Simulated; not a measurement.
**Ba2ErSbO6: spectral function in the small cell's zone**

Wanted: the spectral function A(k,E) of Ba2ErSbO6 along the parent's path. Spin–orbit coupling is left out of the bands unless a step names it.

Program: an electronic-structure code. Level of theory: DFT, LDA+U, plane-wave PAW, default files, scalar-relativistic, in the first sound run; inputs show where later runs differ. Results are calculated unless marked as measured.

In doubt: a part-filled 4f shell, where there is one, can sit in one of many states, so energies may not be the lowest and differences between runs may mislead; derivatives with an open 4f shell can jump between states, which bears on forces and vibrations.

## (1) Starting point

Symmetry: Fm-3m, No. 225, cubic system. The conventional cell has a = 8.397 Å, b = 8.397 Å, c = 8.397 Å, α = 90.00°, β = 90.00°, γ = 90.00°. Nearest to Er lie 6 O at 2.23 Å. Nearest to Ba lie 12 O at 2.97 Å. Nearest to Sb lie 6 O at 1.97 Å. O has 1 Sb at 1.97 Å and 1 Er at 2.23 Å and 4 Ba at 2.97 Å nearest. Farther neighbours and most contacts between anions are not listed.

As a file:

```cif
data_structure
_symmetry_space_group_name_H-M 'P 1'
_symmetry_Int_Tables_number 1
_cell_length_a 5.9376
_cell_length_b 5.9376
_cell_length_c 5.9376
_cell_angle_alpha 60.000
_cell_angle_beta 60.000
_cell_angle_gamma 60.000
_cell_volume 148.02
loop_
_atom_site_label
_atom_site_type_symbol
_atom_site_fract_x
_atom_site_fract_y
_atom_site_fract_z
_atom_site_occupancy
Er1 Er 0.50000 0.50000 0.50000 1
Ba2 Ba 0.75000 0.75000 0.75000 1
Ba3 Ba 0.25000 0.25000 0.25000 1
Sb4 Sb 0.00000 0.00000 0.00000 1
O5 O 0.76500 0.76500 0.23500 1
O6 O 0.23500 0.23500 0.76500 1
O7 O 0.76500 0.23500 0.76500 1
O8 O 0.23500 0.76500 0.76500 1
O9 O 0.23500 0.76500 0.23500 1
O10 O 0.76500 0.23500 0.23500 1
```

## (2) Effective bands

The supercell folds the bands of 2 small cells together. Projecting each state on the small cell's wave vectors undoes that and gives the initial-state part of what angle-resolved photoemission maps, without matrix elements.

input.yaml reads:

```yaml
crystal:
  lattice:
    - [0.0, 4.1985, 4.1985]
    - [4.1985, 0.0, 4.1985]
    - [4.1985, 4.1985, 0.0]
  atoms:
    - { symbol: Er, position: [0.5, 0.5, 0.5], spin: 3.0 }
    - { symbol: Ba, position: [0.75, 0.75, 0.75] }
    - { symbol: Ba, position: [0.25, 0.25, 0.25] }
    - { symbol: Sb, position: [0.0, 0.0, 0.0] }
    - { symbol: O, position: [0.765, 0.765, 0.235] }
    - { symbol: O, position: [0.235, 0.235, 0.765] }
    - { symbol: O, position: [0.765, 0.235, 0.765] }
    - { symbol: O, position: [0.235, 0.765, 0.765] }
    - { symbol: O, position: [0.235, 0.765, 0.235] }
    - { symbol: O, position: [0.765, 0.235, 0.235] }
magnetization:
  spin_polarized: true
kpoints:
  mp_grid: { grid: [6, 6, 6] }
  band_path:
    path:
      - [[0.0, 0.0, 0.0], [0.5, 0.0, 0.5], [0.625, 0.25, 0.625]]
      - [[0.375, 0.375, 0.75], [0.0, 0.0, 0.0], [0.5, 0.5, 0.5], [0.5, 0.25, 0.75], [0.5, 0.0, 0.5]]
    npoints: 8
scf:
  occupations: { method: fermi_dirac, width: 0.02 }
  n_extra_bands: 10
hamiltonian:
  xc: lda
  pseudopotentials: { kind: paw }
  hubbard: [{ species: Er, l: f, u_eff: 6 }]
output:
  forces: true
  stress: true
  dos:
    projected: true
    de: 0.05
    e_range: [-30, 12]
    nscf_kmesh: { grid: [8, 8, 8] }
  fatbands: true
  eigenstates:
    kpoints:
      - [0.0, 0.0, 0.0]
      - [0.0625, 0.0, 0.0625]
      - [0.125, 0.0, 0.125]
      - [0.1875, 0.0, 0.1875]
      - [0.25, 0.0, 0.25]
      - [0.3125, 0.0, 0.3125]
      # [... 45 more points ...]
      - [-0.375, -0.375, 0.0]
      - [-0.4375, -0.4375, 0.0]
    e_range: [-12.0, 8.0]
    unfold: { supercell_matrix: [[0, 1, 1], [1, 0, 1], [1, 1, 0]] }
```

Command:

```sh
$ dft run input.yaml --threads 4 --pin off --max-ram 10240MiB --backend cpu --events-out ev --progress --plain --runs-dir out
```

Numbers of over 12 decimals in the logs are rounded to 6 here.

The log of the run:

```text
Warning: the band count 57 (scf.n_extra_bands) hosts the net moment |M| = 3.0000 μB (N_el = 93) but caps the reachable moment at 2·n_bands − N_el = 21.0000 μB, below the 58 bands that the automatic rule leaves for it — a moment growing past the seed, or the majority channel's smearing tail, pins there with fewer empty majority states than that count leaves; raise or omit scf.n_extra_bands unless the cap is intended
Er: projections on atomic orbitals take those of the free atom [Kr 4d10] 4f12 5s2 5p6 5d0 6s2, of charge +0.00 (hamiltonian.pseudopotentials.projection_atoms); the dataset's partial waves leave at most 1.3e-4 of an orbital's norm unspanned inside its sphere
Ba: projections on atomic orbitals take those of the free atom [Kr 4d10] 5s2 5p6 6s2, of charge +0.00 (hamiltonian.pseudopotentials.projection_atoms); the dataset's partial waves leave at most 9.7e-6 of an orbital's norm unspanned inside its sphere
Sb: projections on atomic orbitals take those of the free atom [Kr] 4d10 5s2 5p3, of charge +0.00 (hamiltonian.pseudopotentials.projection_atoms); the dataset's partial waves leave at most 3.6e-6 of an orbital's norm unspanned inside its sphere
O: projections on atomic orbitals take those of the free atom [He] 2s2 2p4, of charge +0.00 (hamiltonian.pseudopotentials.projection_atoms); the dataset's partial waves leave at most 1.9e-8 of an orbital's norm unspanned inside its sphere
scf.n_extra_bands = 10 over 47 filled bands (N_el = 93.0): the run solves 57 bands
Engine: dft, aarch64-unknown-linux-gnu
Pseudopotentials: kind: paw
Pseudopotential: Er, paw, valence charge 22, recommended cutoff 420 eV (normal), Er.paw
Pseudopotential: Ba, paw, valence charge 10, recommended cutoff 420 eV (normal), Ba.paw
Pseudopotential: Sb, paw, valence charge 15, recommended cutoff 420 eV (normal), Sb.paw
Pseudopotential: O, paw, valence charge 6, recommended cutoff 420 eV (normal), O.paw
Functional definition: SPW92
  exchange = slater_x
  correlation = pw_c
Crystal: 10 atoms, lattice volume = 148.017 Å³
Basis set: ecut = 420 eV, 2891 PW (Γ)
Bands: 62, of which v1, the nominal top of the filled ones, is band 47 counted from 1 (46 counted from 0)
Symmetry: 48 space group operations
Space group: Fm-3m (ITA 225), of the structure as read, at distance tolerance 5.3e-5 Å
Magnetic group: BNS 225.116 (UNI 1618), of the structure as read, at distance tolerance 5.3e-5 Å
k-points: 16 of 216
Non-local potential: Er, projectors of the file, l = 0: 3, l = 1: 2, l = 2: 2, l = 3: 3
Non-local potential: Ba, projectors of the file, l = 0: 3, l = 1: 2, l = 2: 2, l = 3: 2
Non-local potential: Sb, projectors of the file, l = 0: 2, l = 1: 2, l = 2: 2, l = 3: 2
Non-local potential: O, projectors of the file, l = 0: 2, l = 1: 2, l = 2: 1
PAW form: soft (Blöchl's): semilocal exchange-correlation on the pseudo side does not see the compensation charge
PAW frozen core: Er, regenerated for the run's functional, and the local potential with it (the file was generated under x = pbe(κ = 0.804, μ = 0.219515), c = pbe(β = 0.066725))
PAW frozen core: Ba, regenerated for the run's functional, and the local potential with it (the file was generated under x = pbe(κ = 0.804, μ = 0.219515), c = pbe(β = 0.066725))
PAW frozen core: Sb, regenerated for the run's functional, and the local potential with it (the file was generated under x = pbe(κ = 0.804, μ = 0.219515), c = pbe(β = 0.066725))
PAW frozen core: O, regenerated for the run's functional, and the local potential with it (the file was generated under x = pbe(κ = 0.804, μ = 0.219515), c = pbe(β = 0.066725))
PAW one-centre angular grid: Er, 590 points (default); XC on 64 Gauss nodes
PAW one-centre angular grid: Ba, 194 points (default); XC on 64 Gauss nodes
PAW one-centre angular grid: Sb, 590 points (default); XC on 64 Gauss nodes
PAW one-centre angular grid: O, 110 points (default); XC on 64 Gauss nodes
Initial density: superposition of atomic densities (chi_scale 0.1, normalization cell, long waves kept (reshape's long-wave potential 0.01 eV rms))
Initial wavefunctions: pseudopotential atomic-orbital guess
Functional: x = slater, c = lda
SCF iter   1: F=—  HF=-33106.036894 eV  |F-HF|=—  |Δ(HF+E_count)|=         —  Δρ=4.60e-2 (↑4.60e-2 ↓4.22e-2)  dr2=2.23e1  dr2_m=2.28e-1  M=2.999 μB ∫|m|=2.999 μB  β_m=0.30  ethr=3.10e-3  ⟨swp⟩=7.6  Hψ=8867  notcnv=0  defer=135
preconditioner: auto → Resta (q_TF=auto, 2.525 Å⁻¹)  ε∞=4.1  [insulator: Δε(μ)=3.258 eV  Ē_g=16.671 eV  σ=0.020 eV  W_gap=0.99  n_scr=50 (ndim 8)  ℏωp=29.1 eV  f_vac=0.000  D(μ)=0.04/eV (n_scr^D=0)  ε∞_Penn≈4.1]
spin=Collinear: Resta preconditioning applied to the charge; magnetization (m = ρ↑ − ρ↓) channel mixes plain (no charge-response kernel on spin).
SCF iter   2: F=—  HF=-33101.673772 eV  |F-HF|=—  |Δ(HF+E_count)|=    4.36e0  Δρ=2.67e-2 (↑2.39e-2 ↓2.67e-2)  dr2=5.51e0  dr2_m=2.98e-1  M=3.000 μB ∫|m|=3.000 μB  β_m=0.42  ethr=3.10e-3  ⟨swp⟩=5.6  Hψ=4469  notcnv=0
SCF iter   3: F=—  HF=-33100.623156 eV  |F-HF|=—  |Δ(HF+E_count)|=    1.05e0  Δρ=1.30e-2 (↑1.29e-2 ↓1.30e-2)  dr2=8.71e-1  dr2_m=9.77e-2  M=3.000 μB ∫|m|=3.004 μB  β_m=0.49  ethr=3.10e-3  ⟨swp⟩=5.5  Hψ=4396  notcnv=0  defer=2
SCF iter   4: F=—  HF=-33100.572767 eV  |F-HF|=—  |Δ(HF+E_count)|=   5.04e-2  Δρ=5.39e-3 (↑3.45e-3 ↓5.39e-3)  dr2=8.64e-2  dr2_m=4.31e-3  M=3.000 μB ∫|m|=3.032 μB  β_m=0.55  ethr=9.36e-4  ⟨swp⟩=6.2  Hψ=5133  notcnv=0  defer=2
SCF iter   5: F=—  HF=-33100.587100 eV  |F-HF|=—  |Δ(HF+E_count)|=   1.43e-2  Δρ=1.69e-3 (↑1.53e-3 ↓1.69e-3)  dr2=1.59e-2  dr2_m=3.39e-5  M=3.000 μB ∫|m|=3.019 μB  β_m=0.56  ethr=9.29e-5  ⟨swp⟩=5.9  Hψ=5090  notcnv=0
SCF iter   6: F=—  HF=-33100.583011 eV  |F-HF|=—  |Δ(HF+E_count)|=   4.09e-3  Δρ=6.75e-4 (↑6.75e-4 ↓5.45e-4)  dr2=2.44e-3  dr2_m=2.67e-5  M=3.000 μB ∫|m|=3.016 μB  β_m=0.74  ethr=1.71e-5  ⟨swp⟩=3.4  Hψ=3669  notcnv=0
SCF iter   7: F=—  HF=-33100.584280 eV  |F-HF|=—  |Δ(HF+E_count)|=   1.27e-3  Δρ=4.90e-4 (↑1.54e-4 ↓4.90e-4)  dr2=5.81e-4  dr2_m=4.42e-5  M=3.000 μB ∫|m|=3.011 μB  β_m=0.87  ethr=2.62e-6  ⟨swp⟩=3.9  Hψ=4835  notcnv=0
SCF iter   8: F=—  HF=-33100.584440 eV  |F-HF|=—  |Δ(HF+E_count)|=   1.60e-4  Δρ=1.55e-4 (↑5.84e-5 ↓1.55e-4)  dr2=9.31e-5  dr2_m=6.97e-6  M=3.000 μB ∫|m|=3.009 μB  β_m=0.86  ethr=6.25e-7  ⟨swp⟩=2.1  Hψ=3203  notcnv=0
Bands: 57, of which v1, the nominal top of the filled ones, is band 47 counted from 1 (46 counted from 0)
Symmetry: 12 space group operations
k-points: 32 of 216
Initial density: handed on by an earlier stage of this run
SCF iter   1: F=—  HF=-33100.600150 eV  |F-HF|=—  |Δ(HF+E_count)|=         —  Δρ=1.06e-2 (↑5.47e-5 ↓1.06e-2)  dr2=1.71e-2  dr2_m=3.78e-2  M=3.000 μB ∫|m|=3.016 μB  ethr=1.08e-6  ⟨swp⟩=10.7  Hψ=25392  notcnv=0  defer=170
iteration 1: the SCF starts in the orbital order of the open f shells that the search before it chose, by its bands or by converging an SCF in each of two, with that order's moments; no other order was found more than 0.2 meV higher (one found slightly lower counts as degenerate)
preconditioner: auto → Resta (q_TF=auto, 2.525 Å⁻¹)  ε∞=4.1  [insulator: Δε(μ)=3.841 eV  Ē_g=16.483 eV  σ=0.020 eV  W_gap=1.00  n_scr=50 (ndim 8)  ℏωp=29.1 eV  f_vac=0.000  D(μ)=0.00/eV (n_scr^D=0)  ε∞_Penn≈4.1]
spin=Collinear: Resta preconditioning applied to the charge; magnetization (m = ρ↑ − ρ↓) channel mixes plain (no charge-response kernel on spin).
SCF iter   2: F=—  HF=-33100.604651 eV  |F-HF|=—  |Δ(HF+E_count)|=   4.50e-3  Δρ=5.91e-4 (↑5.91e-4 ↓5.77e-4)  dr2=2.76e-3  dr2_m=1.13e-5  M=3.000 μB ∫|m|=3.018 μB  β_m=0.30  ethr=1.08e-6  ⟨swp⟩=5.2  Hψ=11574  notcnv=0
SCF iter   3: F=—  HF=-33100.603906 eV  |F-HF|=—  |Δ(HF+E_count)|=   7.45e-4  Δρ=2.24e-4 (↑2.24e-4 ↓1.83e-4)  dr2=5.12e-4  dr2_m=8.68e-6  M=3.000 μB ∫|m|=3.018 μB  β_m=0.36  ethr=1.08e-6  ⟨swp⟩=2.4  Hψ=6883  notcnv=0
SCF iter   4: F=—  HF=-33100.603785 eV  |F-HF|=—  |Δ(HF+E_count)|=   1.20e-4  Δρ=1.09e-4 (↑1.09e-4 ↓7.00e-5)  dr2=8.99e-5  dr2_m=3.45e-6  M=3.000 μB ∫|m|=3.018 μB  β_m=0.50  ethr=5.50e-7  ⟨swp⟩=2.0  Hψ=4415  notcnv=0
SCF iter   5: F=—  HF=-33100.603765 eV  |F-HF|=—  |Δ(HF+E_count)|=   2.07e-5  Δρ=3.50e-5 (↑1.54e-5 ↓3.50e-5)  dr2=1.41e-6  dr2_m=4.57e-7  M=3.000 μB ∫|m|=3.018 μB  β_m=0.65  ethr=9.66e-8  ⟨swp⟩=2.5  Hψ=6613  notcnv=0
SCF iter   6: F=—  HF=-33100.603770 eV  |F-HF|=—  |Δ(HF+E_count)|=   4.81e-6  Δρ=2.23e-5 (↑1.18e-5 ↓2.23e-5)  dr2=5.82e-7  dr2_m=1.91e-7  M=3.000 μB ∫|m|=3.018 μB  β_m=0.82  ethr=1.52e-9  ⟨swp⟩=2.7  Hψ=7175  notcnv=0
SCF iter   7: F=—  HF=-33100.603775 eV  |F-HF|=—  |Δ(HF+E_count)|=   5.61e-6  Δρ=1.53e-5 (↑1.03e-5 ↓1.53e-5)  dr2=4.69e-7  dr2_m=6.35e-8  M=3.000 μB ∫|m|=3.018 μB  β_m=0.91  ethr=6.26e-10  ⟨swp⟩=2.8  Hψ=7222  notcnv=0
SCF iter   8: F=—  HF=-33100.603777 eV  |F-HF|=—  |Δ(HF+E_count)|=   2.06e-6  Δρ=7.16e-6 (↑3.12e-6 ↓7.16e-6)  dr2=6.37e-8  dr2_m=1.67e-8  M=3.000 μB ∫|m|=3.018 μB  β_m=0.96  ethr=1.08e-10  ⟨swp⟩=7.1  Hψ=22769  notcnv=0
SCF iter   9: F=-33100.603778 eV  HF=-33100.603778 eV  |F-HF|=2.17e-9  |Δ(HF+E_count)|=   8.63e-7  Δρ=1.94e-6 (↑1.53e-6 ↓1.94e-6)  dr2=8.75e-9  dr2_m=2.18e-10  M=3.000 μB ∫|m|=3.018 μB  ethr=6.85e-11  ⟨swp⟩=7.4  Hψ=18394  notcnv=0
SCF 1 converged in 9 iterations: F = -33100.603778 eV  dr2 = 8.75e-9
  greatest PAW one-centre occupation: 1.000 electrons in one spin orbital (limit 2), on the Sb atom at site 3 (counted from 0), in its partial waves of l = 2
NSCF: frozen V_eff on 50 k-points
NSCF: frozen V_eff on 65 k-points
[...]
SCF converged after 17 iterations (8 of them in the search for the orbital order of the open f shells)
Magnetization: 3.0000 μB (48.0000 up, 45.0000 down)
Absolute magnetization: 3.0144 μB (∫|ρ↑−ρ↓|, with the PAW one-centre terms)
Spin contamination: 0.0020 ħ² per cell (⟨S²⟩ above its minimum at these occupations)
Per-site moments (μB) at R_I (Å): [(2.945311, 0.917897), (0.000294215, 1.225727), (0.000294215, 1.225727), (0.000260194, 0.8139841875), (0.000182398, 0.813984), (0.000182398, 0.8139841875), (0.000182398, 0.813984), (0.000182398, 0.813984), (0.000182398, 0.8139841875), (0.000182398, 0.8139841875)]
Free energy (F): -33100.603778 eV
Harris-Foulkes:  -33100.603778 eV  (|F-HF|=2.17e-9)
Internal energy: -33100.603778 eV  (E = F + TS)
E sigma→0 (E₀):  -33100.603778 eV
Fermi energy:    11.426880 eV
--- Per-component energies (eV) ---
  E_band       = -129.292486
  E_kinetic    = 1990.418184
  E_local      = -9079.260131  (includes V_loc(G=0)·N_el)
  E_nonlocal   = 1444.901315
  E_hartree    = 3820.481768
  E_xc         = -1111.881025
  E_vxc        = -1171.589074  (∫ρ·V_xc dr)
  E_hubbard    = 0.237976  (on-site DFT+U / exact-exchange correction)
  E_vhub       = -32.589615  (the Hubbard potential's part of the band-sum identity)
  E_paw        = -22322.468091  (= ΣΔE_a)
  E_vpaw       = -922.153358  (= ΣTr[D̂ρ^β])
  E_aug_tail   = 0.014821  (compensation charges beyond the density's cutoff)
  E_ewald      = -7846.628801
  E_core_change = 3.580207  (= ΣΔE_core)
  E_smearing   = -0.000000  (= −TS)
  E_closure    = -0.000000  (closes the sum)
  Σ components = -33100.603778   (vs F -33100.603778, Δ=0.00e0)
--- Forces (eV/Å), atoms counted from 1 ---
  atom   1  Er     0.00000000    -0.00000000    -0.00000000
  atom   2  Ba    -0.00588857    -0.00588857    -0.00588857
  atom   3  Ba     0.00588857     0.00588857     0.00588857
  atom   4  Sb    -0.00000000    -0.00000000    -0.00000000
  atom   5  O     -0.00173540    -0.00173540    -0.72725633
  atom   6  O      0.00173540     0.00173540     0.72725633
  atom   7  O     -0.00173540    -0.72725633    -0.00173540
  atom   8  O     -0.72725633    -0.00173540    -0.00173540
  atom   9  O      0.00173540     0.72725633     0.00173540
  atom  10  O      0.72725633     0.00173540     0.00173540
  max |Σ_I F_I| component: 1.11e-16 eV/Å
--- Stress (GPa, compression-positive) ---
       -4.310175       0.063258       0.063258
        0.063258      -4.310175       0.063258
        0.063258       0.063258      -4.310175
  P = ⅓ Tr σ = -4.3102 GPa (-43.102 kbar)
--- Band table (eV; the first three rows and the last of 64) ---
  k-point 0 ↑: bands = [... 43 lower, 9.3858, 9.3956, 9.8692, 9.8692, 9.8713, 13.7123, 14.5176, 14.5176, ... 6 higher]
  k-point 1 ↑: bands = [... 43 lower, 9.3550, 9.3626, 9.7442, 9.7442, 9.8076, 14.1564, 14.7999, 14.8009, ... 6 higher]
  k-point 2 ↑: bands = [... 43 lower, 9.1891, 9.1917, 9.5966, 9.6033, 9.6568, 15.0054, 15.2498, 15.2555, ... 6 higher]
  k-point 31 ↓: bands = [... 43 lower, 9.4391, 9.5922, 13.0167, 13.1616, 13.1616, 15.6045, 15.6045, 15.6229, ... 6 higher]
Occupation matrices written to <dir>
```

It took 56 s on 4 threads of Arm Neoverse V2, shared host; peak memory 1.1 GiB; 3.6 min of CPU time.

In the SCF lines HF is the Harris–Foulkes energy and dr2 the Hartree energy of the density residual, in eV; the loop may stop once dr2 is under the threshold and the program's other checks hold. Hψ counts applications of the Hamiltonian.

Numbers from this step:

```yaml
free_energy: -33100.6038 eV
fermi_energy: 11.43 eV
magnetization: 3.000 μB
absolute_magnetization: 3.014 μB
symmetry_operations: 12
pressure: -4.310 GPa
gap_on_the_k_mesh: 3.145 eV
zero_of_energy: valence-band maximum
share_of_occupied_states_in_no_projected_shell: 0.0089 of the occupied states in the window
gap_on_the_path: 3.145 eV
least_direct_gap_on_the_path: 3.180 eV
valence_top_on_path: 0 eV
```

A(k,E), total, spin up over k along the path and E. Zero: valence-band maximum.

Ten even steps from '0' (0.0 eV⁻¹) to '9' (4.9 eV⁻¹), each cell a mean:
```
137311000126312553365321145420
772000100012677501111111001000
310110001000132000000000100001
000000000000000000000000000000
000000000000000000000000000000
000000000000000000000000000000
000000000000000000000000000000
000000000000000000000000000000
431000222222344334666541046532
898777555557989564211246731244
125766665665312755666666566664
000123323221000023344333245534
211111233310021000000000110123
332332122211333311211112321122
233222322244322454222343222322
333334433344333343333344333333
222332223222222222222222322223
000000000000000011000000000000
000111111100000000111100111111
000000000000000000000000000000
000000000000000000000000000000
445666433345444432000024620023
```
Columns: k along the path (Å⁻¹) from 0 to 5.66 (not evenly spaced); rows upwards: E (eV) from -10.1 to 6.05.

A(k,E), total, spin dn over k along the path and E. Zero: valence-band maximum.

Ten even steps from '0' (0.0 eV⁻¹) to '9' (5.2 eV⁻¹), each cell a mean:
```
347300000015434553355320045310
552000100012555400110111000000
310010001000132000000000000001
322222222222232222222222222222
111111111111111111111111111111
000000000000000000000000000000
000000000000000000000000000000
000000000000000000000000000000
421000222222243224566541046532
898776554457989664211246731244
125665655665312655777666566665
000123333221000023344333344434
554444565654454444444444444455
443443233322444311222222432223
001001100012000122000011000000
000000000000000000000000000000
000000000000000000000000000000
000000000000000010000000000000
000000011100000000111100011111
000000000000000000000000000000
000000000000000000000000000000
445555433345444432000024520023
```
Columns: k along the path (Å⁻¹) from 0 to 5.66 (not evenly spaced); rows upwards: E (eV) from -10.1 to 6.05.

Electronic bands along the path, in eV, zero at the valence-band maximum; # counts the bands kept:

| point | up #28 | up #29 | up #30 | up #31 | down #25 | down #26 | down #27 | down #28 |
| --- | --- | --- | --- | --- | --- | --- | --- | --- |
| Γ | -0.48 | 0.00 | 0.00 | 0.00 | -0.46 | 0.00 | 0.00 | 0.00 |
| halfway | -0.70 | -0.45 | -0.44 | -0.03 | -0.67 | -0.45 | -0.43 | -0.02 |
| X | -1.10 | -0.82 | -0.81 | -0.05 | -1.08 | -0.80 | -0.76 | -0.05 |
| halfway | -1.06 | -0.91 | -0.82 | -0.09 | -1.06 | -0.86 | -0.81 | -0.09 |
| U | -0.88 | -0.86 | -0.80 | -0.19 | -0.86 | -0.86 | -0.81 | -0.19 |
| jump to K | -0.88 | -0.86 | -0.80 | -0.19 | -0.86 | -0.86 | -0.81 | -0.19 |
| halfway | -0.72 | -0.34 | -0.26 | -0.20 | -0.70 | -0.36 | -0.34 | -0.19 |
| Γ | -0.48 | 0.00 | 0.00 | 0.00 | -0.46 | 0.00 | 0.00 | 0.00 |
| halfway | -0.57 | -0.23 | -0.23 | -0.13 | -0.63 | -0.28 | -0.28 | -0.12 |
| L | -0.73 | -0.32 | -0.30 | -0.30 | -0.73 | -0.43 | -0.43 | -0.28 |
| halfway | -0.78 | -0.75 | -0.39 | -0.37 | -0.83 | -0.75 | -0.43 | -0.37 |
| W | -1.09 | -0.97 | -0.40 | -0.39 | -1.05 | -0.98 | -0.39 | -0.38 |
| halfway | -0.92 | -0.91 | -0.83 | -0.13 | -0.90 | -0.86 | -0.81 | -0.13 |
| X | -1.10 | -0.82 | -0.81 | -0.05 | -1.08 | -0.80 | -0.76 | -0.05 |

Of the projections kept (Er s, Er d, Er f, Ba s, Ba p, Sb s, Sb p, O s, O p, not projected), the largest for each band there; the rest of the weight can lie on other orbitals:

| point | up #28 | up #29 | up #30 | up #31 | down #25 | down #26 | down #27 | down #28 |
| --- | --- | --- | --- | --- | --- | --- | --- | --- |
| Γ | O p 0.96 | O p 0.99 | O p 0.99 | O p 0.99 | O p 0.93 | O p 0.99 | O p 0.99 | O p 0.99 |
| X | O p 0.94 | O p 0.94 | O p 0.94 | O p 0.98 | O p 0.91 | O p 0.92 | O p 0.92 | O p 0.98 |
| U | O p 0.89 | O p 0.91 | O p 0.95 | O p 0.97 | O p 0.90 | O p 0.91 | O p 0.91 | O p 0.97 |
| K | O p 0.89 | O p 0.91 | O p 0.95 | O p 0.97 | O p 0.90 | O p 0.91 | O p 0.91 | O p 0.97 |
| Γ | O p 0.96 | O p 0.99 | O p 0.99 | O p 0.99 | O p 0.93 | O p 0.99 | O p 0.99 | O p 0.99 |
| L | O p 0.98 | O p 0.98 | O p 0.97 | O p 0.97 | O p 0.98 | O p 0.93 | O p 0.93 | O p 0.97 |

[end of part 1 of 3]

[Logs are printed without paths, hosts, clocks, repeated set-up lines and the standing remarks that a program may print on its own settings, such as how far it seeks lower states.]

[Hosts, paths, dates, database ids (printed as entryN), source tags and the programs' standing remarks are cut or masked in the printed files.]

[Maps of the electrostatic potential energy from the program leave out the sawtooth potential of an applied field or a dipole correction, so their vacuum need not be flat; work functions include it.]
